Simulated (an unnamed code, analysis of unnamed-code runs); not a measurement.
# V_H in MgH2 (P4_2/mnm), charge 0, part 2 of 2

Wanted: the geometry of V_H at charge 0 in MgH2 (P4_2/mnm), and the states that it brings. We take a cell of 72 host atoms with 1 H taken out.

unnamed code; plane-wave PAW DFT, PBEsol; relaxation and single points of a defect supercell.

So far: Starting point; Relaxation, PBEsol.

## 3. Single point

Level of this step: plane-wave PAW DFT, PBEsol; single point of a neutral defect supercell on the structure relaxed with PBEsol (unnamed code).

This run also reports how far each state near the gap is spread, and the spin density at the nuclei.

The input, q0_M1.point/input.yaml:

```yaml
crystal:
  checkpoint: "../q0_M1.relax_smeared.run"
  host: checkpoint
basis:
  ecutwfc: 420
  xc_grid: 2
hamiltonian:
  xc: pbesol
kpoints:
  mp_grid: { grid: [1, 1, 1] }
magnetization:
  spin_polarized: true
  initial_magnetization: 1
  spin_locking: { lock_magnetization: hard }
scf:
  occupations: { method: fermi_dirac, width: 0.01 }
  max_iter: 60
output:
  forces: true
  eigenvalues: true
  charged_corrections:
    epsilon: [4.16, 4.16, 4.21]
    static_epsilon: [11.89, 11.89, 8.5]
    defect_position: [0.402228, 0.597772, 0.5]
  eigenstates: { localisation: true }
  populations: true
  efg: {}
  band_densities: [{ bands: [v1, v1] }, { bands: [c1, c1] }]
  write_density: true
  write_potential: true
  volumetric_format: npy
  elf: true
checkpoint:
  read: "../q0_M1.relax_smeared.run"
  write: "../q0_M1.point.run"
  compress: false
  write_wavefunctions: false
  write_every: 100000
```

Run with:

```console
$ dft run input.yaml --threads 4 --pin off --max-ram 7536MiB --backend cpu --events-out ev --progress --plain --runs-dir out
```

Numbers of over 12 decimals in the logs are rounded to 6 here.

The log of the run:

```text
[...]
crystal.checkpoint: the structure is that of <dir>, a `relax` run, at its step 5: its result, under pbesol at a charge of 0 e; 71 atoms read, 0 with a starting moment; crystal.structure_sha256 for this input is
[...]
Crystal: 71 atoms, lattice volume = 723.489 Å³
Basis set: ecut = 420 eV, 14111 PW (Γ), exchange–correlation on 120×120×128 points (8 copies of the dense FFT grid, shifted against one another)
Bands: 215, of which v1, the nominal top of the filled ones, is band 144 counted from 1 (143 counted from 0)
Symmetry: 1 space group operations
[...]
k-points: 1
[...]
Starting moments: Σ|m| = 1 μB on 71 of 71 sites; this step starts from the density that it was given
[...]
SCF iter   1: F=—  HF=-46635.192929 eV  |F-HF|=—  |Δ(HF+E_count)|=         —  Δρ=3.41e-7 (↑3.41e-7 ↓3.40e-7)  dr2=3.02e-9  dr2_m=1.39e-11  M=1.000 μB ∫|m|=1.053 μB  β_m=0.30  ethr=3.33e-12  ⟨swp⟩=5.0  Hψ=1050  notcnv=0
[...]
SCF iter   2: F=-46635.192929 eV  HF=-46635.192929 eV  |F-HF|=1.05e-9  |Δ(HF+E_count)|=  6.77e-10  Δρ=2.54e-7 (↑2.54e-7 ↓2.53e-7)  dr2=1.81e-9  dr2_m=8.04e-12  M=1.000 μB ∫|m|=1.053 μB  ethr=1.05e-12  ⟨swp⟩=5.0  Hψ=1394  notcnv=0
SCF 1 converged in 2 iterations: F = -46635.192929 eV  dr2 = 1.81e-9
[...]
SCF converged after 2 iterations
Magnetization: 1.0000 μB (144.0000 up, 143.0000 down)
Absolute magnetization: 1.0527 μB (∫|ρ↑−ρ↓|, with the PAW one-centre terms)
[...]
Per-site moments (μB) at R_I (Å): [(0.000907229, 0.795334), (0.000462836, 0.794507), (0.00192932, 0.797394), [... 68 left out ...]
Free energy (F): -46635.192929 eV
[...]
Internal energy: -46635.192929 eV  (E = F + TS)
E sigma→0 (E₀):  -46635.192929 eV
Fermi energy:    4.793013 (↑ 5.319003, ↓ 3.461236) eV
[...]
--- Forces (eV/Å), atoms counted from 1 ---
  atom   1  Mg    -0.00048012     0.00015438     0.00001935
  atom   2  Mg     0.00074872    -0.00087741    -0.00020869
  [... 12 atoms left out ...]
  atom  15  H     -0.00032479     0.00012581    -0.00035514
  [... 9 atoms left out ...]
  atom  25  Mg     0.00055910    -0.00107097     0.00000355
  [... 1 atom left out ...]
  atom  27  H     -0.00014717     0.00022452    -0.00039516
  [... 4 atoms left out ...]
  atom  32  H      0.00014478     0.00018297     0.00039856
  [... 1 atom left out ...]
  atom  34  H     -0.00035720     0.00002779     0.00030973
  [... 12 atoms left out ...]
  atom  47  H     -0.00098111     0.00063083    -0.00000188
  [... 13 atoms left out ...]
  atom  61  Mg    -0.00016939    -0.00004196    -0.00032550
  [... 2 atoms left out ...]
  atom  64  H     -0.00009588     0.00031987    -0.00029226
  [... 2 atoms left out ...]
  atom  67  Mg    -0.00078544     0.00062134     0.00040559
  [... 2 atoms left out ...]
  atom  70  H      0.00039313     0.00038250    -0.00027658
  [... 1 atom left out ...]
  max |Σ_I F_I| component: 1.62e-5 eV/Å
--- PAW observables at the nuclei: V_zz in 10²¹ V/m², potentials from the cell's mean, atoms counted from 1 ---
  [... 28 lines on atoms farther from the defect left out ...]
  atom  15  H  V_zz =    -0.537099   η = 0.5998   by run symmetry: allowed
            electrostatic potential = -38.541120 V   contact ρ = 2.869026 e/Å³   contact ρ_s (e/Å³): all electrons +0.021378, valence +0.021474
  [... 18 lines on atoms farther from the defect left out ...]
  atom  25  Mg V_zz =    -0.827575   η = 0.4824   by run symmetry: allowed
[...]
atom  27  H  V_zz =    -0.544812   η = 0.6097   by run symmetry: allowed
[...]
atom  32  H  V_zz =    -0.544810   η = 0.6100   by run symmetry: allowed
[...]
atom  34  H  V_zz =    -0.544976   η = 0.6096   by run symmetry: allowed
[...]
atom  47  H  V_zz =    -0.517517   η = 0.3856   by run symmetry: allowed
[...]
atom  61  Mg V_zz =    +0.873578   η = 0.1675   by run symmetry: allowed
[...]
atom  64  H  V_zz =    -0.537045   η = 0.6000   by run symmetry: allowed
[...]
atom  67  Mg V_zz =    +0.873850   η = 0.1673   by run symmetry: allowed
[...]
atom  70  H  V_zz =    -0.537045   η = 0.6004   by run symmetry: allowed
[...]
--- Band table (eV) ---
[...]
--- Löwdin populations: 71 sites ---
  site symbol       q [e]    m [muB]
     0     Mg      8.5654     0.0033
     1     Mg      8.5633     0.0003
  [... 12 atoms left out ...]
    14      H      1.6733     0.0116
  [... 9 atoms left out ...]
    24     Mg      8.6892     0.1489
  [... 1 atom left out ...]
    26      H      1.6735     0.0114
  [... 4 atoms left out ...]
    31      H      1.6735     0.0114
  [... 1 atom left out ...]
    33      H      1.6735     0.0114
  [... 12 atoms left out ...]
    46      H      1.6700     0.0388
  [... 13 atoms left out ...]
    60     Mg      8.6913     0.1374
  [... 2 atoms left out ...]
    63      H      1.6733     0.0116
  [... 2 atoms left out ...]
    66     Mg      8.6912     0.1373
  [... 2 atoms left out ...]
    69      H      1.6733     0.0116
  [... 1 atom left out ...]
  spilling = 0.007806 (of n_electrons = 287.000000)
--- Band densities, each state counted as filled ---
  window                                       electrons  max residual (eV)  cut levels
  bands: [v1, v1]                    1.000000 + 1.000000             2.3e-5           0
  bands: [c1, c1]                    1.000000 + 1.000000             5.5e-6           0
```

Elapsed: 8.2 s, on 4 threads of Intel Xeon Platinum 8488C (Sapphire Rapids), shared host; peak memory 1.1 GiB.

From eigenstates.tsv, first k-point; energies on the run's zero. The participation number counts the atoms that a state is spread over, of 71; bands count from 0.

```csv
spin,band,energy (eV),occupation,participation,largest share on,share
down,137,1.560,1.00,17.6,H4,0.07
down,138,1.563,1.00,17.9,H12,0.12
down,139,1.564,1.00,17.5,H68,0.08
down,140,1.565,1.00,18.4,H29,0.12
down,141,1.566,1.00,17.2,H10,0.14
down,142,1.567,1.00,17.5,H71,0.11
down,143,5.339,0.00,16.6,Mg25,0.13
down,144,6.430,0.00,58.6,H47,0.02
down,145,6.975,0.00,52.8,Mg7,0.03
down,146,6.993,0.00,48.7,Mg30,0.04
down,147,7.004,0.00,36.8,Mg31,0.06
up,138,1.546,1.00,17.4,H51,0.11
up,139,1.549,1.00,19.3,H29,0.11
up,140,1.552,1.00,17.5,H10,0.11
up,141,1.553,1.00,19.6,H65,0.12
up,142,1.560,1.00,17.5,H71,0.08
up,143,4.247,1.00,12.0,Mg25,0.16
up,144,6.391,0.00,59.0,H9,0.02
up,145,6.963,0.00,54.2,Mg2,0.03
up,146,6.981,0.00,46.8,Mg67,0.05
up,147,6.985,0.00,49.1,Mg1,0.04
up,148,6.986,0.00,60.0,Mg7,0.04
```

Under PBEsol at the zone centre alone, the highest filled state is spin up, spread over 12 of 71 atoms, and the lowest empty one, 1.09 eV above it, is spin down, spread over 17 of 71 atoms.

Löwdin populations of the atoms near the centre, and their excess over far atoms of the same element, which can also hold differences between inequivalent host sites (the log counts sites from 0):

```csv
atom,distance from the centre (Å),electrons,excess
Mg25,1.92,8.689,0.124
Mg67,1.96,8.691,0.126
Mg61,1.96,8.691,0.126
H47,2.45,1.670,-0.007
H32,2.73,1.674,-0.004
H70,2.73,1.673,-0.004
H34,2.73,1.674,-0.004
H27,2.73,1.674,-0.004
```

The atoms' spheres hold 0.19 of the 1 μB, none over 0.02 μB.

Contact couplings A = (2/3) μ0 ge μB gN μN ρs / (2S h), for each element's most abundant magnetic isotope:

```csv
atom,isotope,distance from the centre (Å),contact spin density (e/Å³),A (MHz)
H47,1H,2.45,0.0516,34.2
Mg61,25Mg,1.96,0.785,-31.8
Mg67,25Mg,1.96,0.784,-31.8
Mg25,25Mg,1.92,0.717,-29.1
H27,1H,2.73,0.0220,14.6
H28,1H,2.74,0.0220,14.6
H34,1H,2.73,0.0220,14.6
H32,1H,2.73,0.0220,14.6
H63,1H,4.47,0.0214,14.2
H10,1H,4.47,0.0214,14.2
```

Spin density in the ab plane at fractional z = 0.500, through the centre, with atoms of Mg and H within 0.45 Å of it.

Values in e/Å³, 13 rows by 16 columns, each cell a mean:
```
 0.000  0.000  0.000  0.000  0.000  0.000  0.000  0.000  0.000  0.002  0.002  0.000  0.000  0.000  0.000  0.000
 0.000 -0.001  0.000  0.000  0.000  0.000  0.000  0.000  0.000  0.002  0.002  0.001  0.000  0.000  0.000  0.000
 0.000  0.000  0.000  0.003  0.004  0.005  0.009  0.007  0.003  0.000  0.000  0.000  0.000  0.000  0.001  0.000
 0.000  0.000  0.000  0.004  0.005  0.030  0.039  0.027  0.013  0.004  0.000  0.000  0.000  0.000  0.001  0.000
 0.000  0.000  0.001  0.008  0.031  0.063  0.073  0.057  0.031  0.010  0.001  0.000  0.000  0.001  0.005  0.002
 0.000  0.000  0.001  0.009  0.028  0.055  0.076  0.071  0.039  0.010  0.000  0.000  0.000  0.001  0.006  0.003
 0.000  0.000  0.000  0.003  0.013  0.028  0.044  0.041  0.017  0.001  0.001  0.001  0.000  0.000  0.000  0.000
 0.001  0.003  0.001  0.000  0.003  0.007  0.010  0.007  0.000  0.015  0.017  0.007  0.002  0.000  0.000  0.000
 0.001  0.002  0.001  0.000  0.000  0.000  0.000  0.000  0.002  0.013  0.016  0.007  0.002  0.000  0.000  0.000
 0.000  0.000  0.000  0.000  0.000  0.000  0.000  0.000  0.001  0.003  0.004  0.001  0.001  0.000  0.000  0.000
 0.000  0.000  0.000  0.000  0.000  0.000  0.001  0.000  0.000  0.000  0.000  0.000  0.001  0.002  0.002  0.001
 0.000  0.000  0.000  0.001  0.001  0.002  0.008  0.003  0.000  0.000  0.000  0.000  0.001  0.002  0.006  0.002
 0.000  0.000  0.000  0.000  0.000  0.001  0.003  0.001  0.000  0.000  0.000  0.000  0.000  0.001  0.001  0.000
```
Columns run along a (9.0 Å), rows up along b (9.0 Å). Atoms in or near the plane, at fractional coordinates: Mg at (0.25, 0.25), H at (0.40, 0.10), H at (0.10, 0.40), Mg at (0.25, 0.75), H at (0.10, 0.90), Mg at (0.75, 0.25), H at (0.90, 0.10), H at (0.60, 0.40), Mg at (0.75, 0.75), H at (0.90, 0.60), H at (0.60, 0.90).

ELF in the ab plane at fractional z = 0.500, through the centre, with atoms of Mg and H within 0.45 Å of it. It is the smooth field of the valence electrons, not physical close to the nuclei.

Ten even steps from '0' (0.29 × 1e-1) to '9' (10.00 × 1e-1), each cell a mean:
```
5899830001223799961001222
8999950000015999982000002
8999940000005999971000002
6999500000003899720000001
2674023300001466113310000
0110132310100010032230000
0000133311431000023320342
2000012115874100002205997
5000000159997310000059999
6100001589997410000289999
4110001479986421000179998
2455200257765566410037874
5899820013345899951001222
8999950001126999982000002
9999930000016999971000002
7999400000003899710000001
2674033300000476113320000
0110132310000010032230000
0000133311431000023320342
2000012127985000002214997
5000000279998200000059999
6100000599998300000289999
4110000499996211000179998
2455200158863356410037885
```
Columns run along a (9.0 Å), rows up along b (9.0 Å). Atoms in or near the plane, at fractional coordinates: Mg at (0.25, 0.25), H at (0.40, 0.10), H at (0.10, 0.40), Mg at (0.25, 0.75), H at (0.10, 0.90), Mg at (0.75, 0.25), H at (0.90, 0.10), H at (0.60, 0.40), Mg at (0.75, 0.75), H at (0.90, 0.60), H at (0.60, 0.90).

Electrostatic potential energy in the ab plane at fractional z = 0.500, through the centre, with atoms of Mg and H within 0.45 Å of it. With pseudopotentials it is smooth inside the atoms' cores, unlike the true potential.

Values in eV, 13 rows by 16 columns, each cell a mean:
```
  4  -8   1   7   7   7   6   5   4  -9   0   7   7   7   6   5
  5 -18  -5   1   0   3   6   7   5 -17  -5   1   0   3   6   6
  7   5  -2 -30 -39  -9   4   7   7   5  -2 -32 -38  -9   4   7
  7   5  -4 -38 -47 -13   4   7   7   5  -4 -39 -45 -12   4   7
  7   6   3  -2  -5   2   6   7   7   6   3  -2  -4   0 -11   3
  5   6   6   6   6   7   6   5   5   6   6   6   6   4 -18   0
  4   4   6   7   7   7   6   5   4   4   6   7   7   7   6   4
  4 -26  -5   5   5   6   6   6   3 -27  -5   5   5   6   6   6
  7   0   0 -11 -15  -1   5   7   7   1   0 -10 -14  -1   5   7
  7   5  -5 -44 -52 -15   4   7   7   5  -4 -44 -52 -16   3   7
  7   6   0 -18 -24  -4   3   6   7   6   0 -19 -25  -5   3   7
  6   6   5   4   4   2 -29  -2   6   6   5   4   4   1 -29  -2
  4   6   7   7   7   6   1   3   4   6   7   7   7   6   1   3
```
Columns run along a (9.0 Å; values clipped at the 3rd and 97th percentile), rows up along b (9.0 Å). Atoms in or near the plane, at fractional coordinates: Mg at (0.25, 0.25), H at (0.40, 0.10), H at (0.10, 0.40), Mg at (0.25, 0.75), H at (0.10, 0.90), Mg at (0.75, 0.25), H at (0.90, 0.10), H at (0.60, 0.40), Mg at (0.75, 0.75), H at (0.90, 0.60), H at (0.60, 0.90).

From the caveats of place-levels on the PBEsol run of this state at the zone centre alone, each cut to its opening words:

- charge 0 (1 μB): its only k-point is the zone centre, where a defect's energies can be off by tenths of an eV or more
- charge 0 (1 μB): flagged: stability check not made

## 4. Results

```
charge                                                                 : 0
total moment                                                           : 1.00 μB, locked in the input
energy gained in the first finished relaxation of this state as set up : 0.37 eV, from the randomly displaced start
largest displacement from the ideal sites                              : 0.02 Å
atoms nearest to the centre                                            : Mg 1.92, Mg 1.96, Mg 1.96, H 2.45, H 2.73, H 2.73, H 2.73, H 2.73, H 2.74, H 2.74, H 2.74, H 2.74 Å
highest filled state at the first k-point                              : spin up, spread over 12 of 71 atoms
lowest empty state at the first k-point                                : 1.09 eV above it, spin down, spread over 17 of 71 atoms
largest contact hyperfine coupling                                     : 34 MHz (1H, H47)
```

In words: At charge 0 the cell relaxes by 0.37 eV from its start (a figure that depends in part on that start) in its first finished relaxation; after the last one (PBEsol) atoms stand up to 0.02 Å from the ideal sites; at the first k-point the highest filled state is spread over 12 of 71 atoms and the lowest empty one lies 1.09 eV above it. place-levels (PBEsol) holds charge 0 at 1 μB, and puts (+1/0) at 2.51 eV above the valence top, with a gap of 3.47 eV. The energy fell by 0.368 eV from the randomly displaced start; against the sites as typed, H47 ends farthest off, by 0.02 Å, once the mean shift is taken out. What this leaves open: sampling at the zone centre alone can move energies of charged and open-shell states by tenths of an eV or more in cells of this size; the images are only 9.0 Å apart; PBEsol makes the gap too small and tends to spread out bound carriers.

[Logs are printed without paths, hosts, clocks, repeated set-up lines and the standing remarks that a program may print on its own settings, such as how far it seeks lower states.]

[Hosts, paths, dates, database ids (printed as entryN), source tags and the programs' standing remarks are cut or masked in the printed files.]

[A defect's name tells the site on which it was built; relaxed atoms can leave that site.]

[For some hosts the program warned that the k-mesh of the response run may be too coarse for force constants and the static dielectric constant; such warnings are not shown here.]
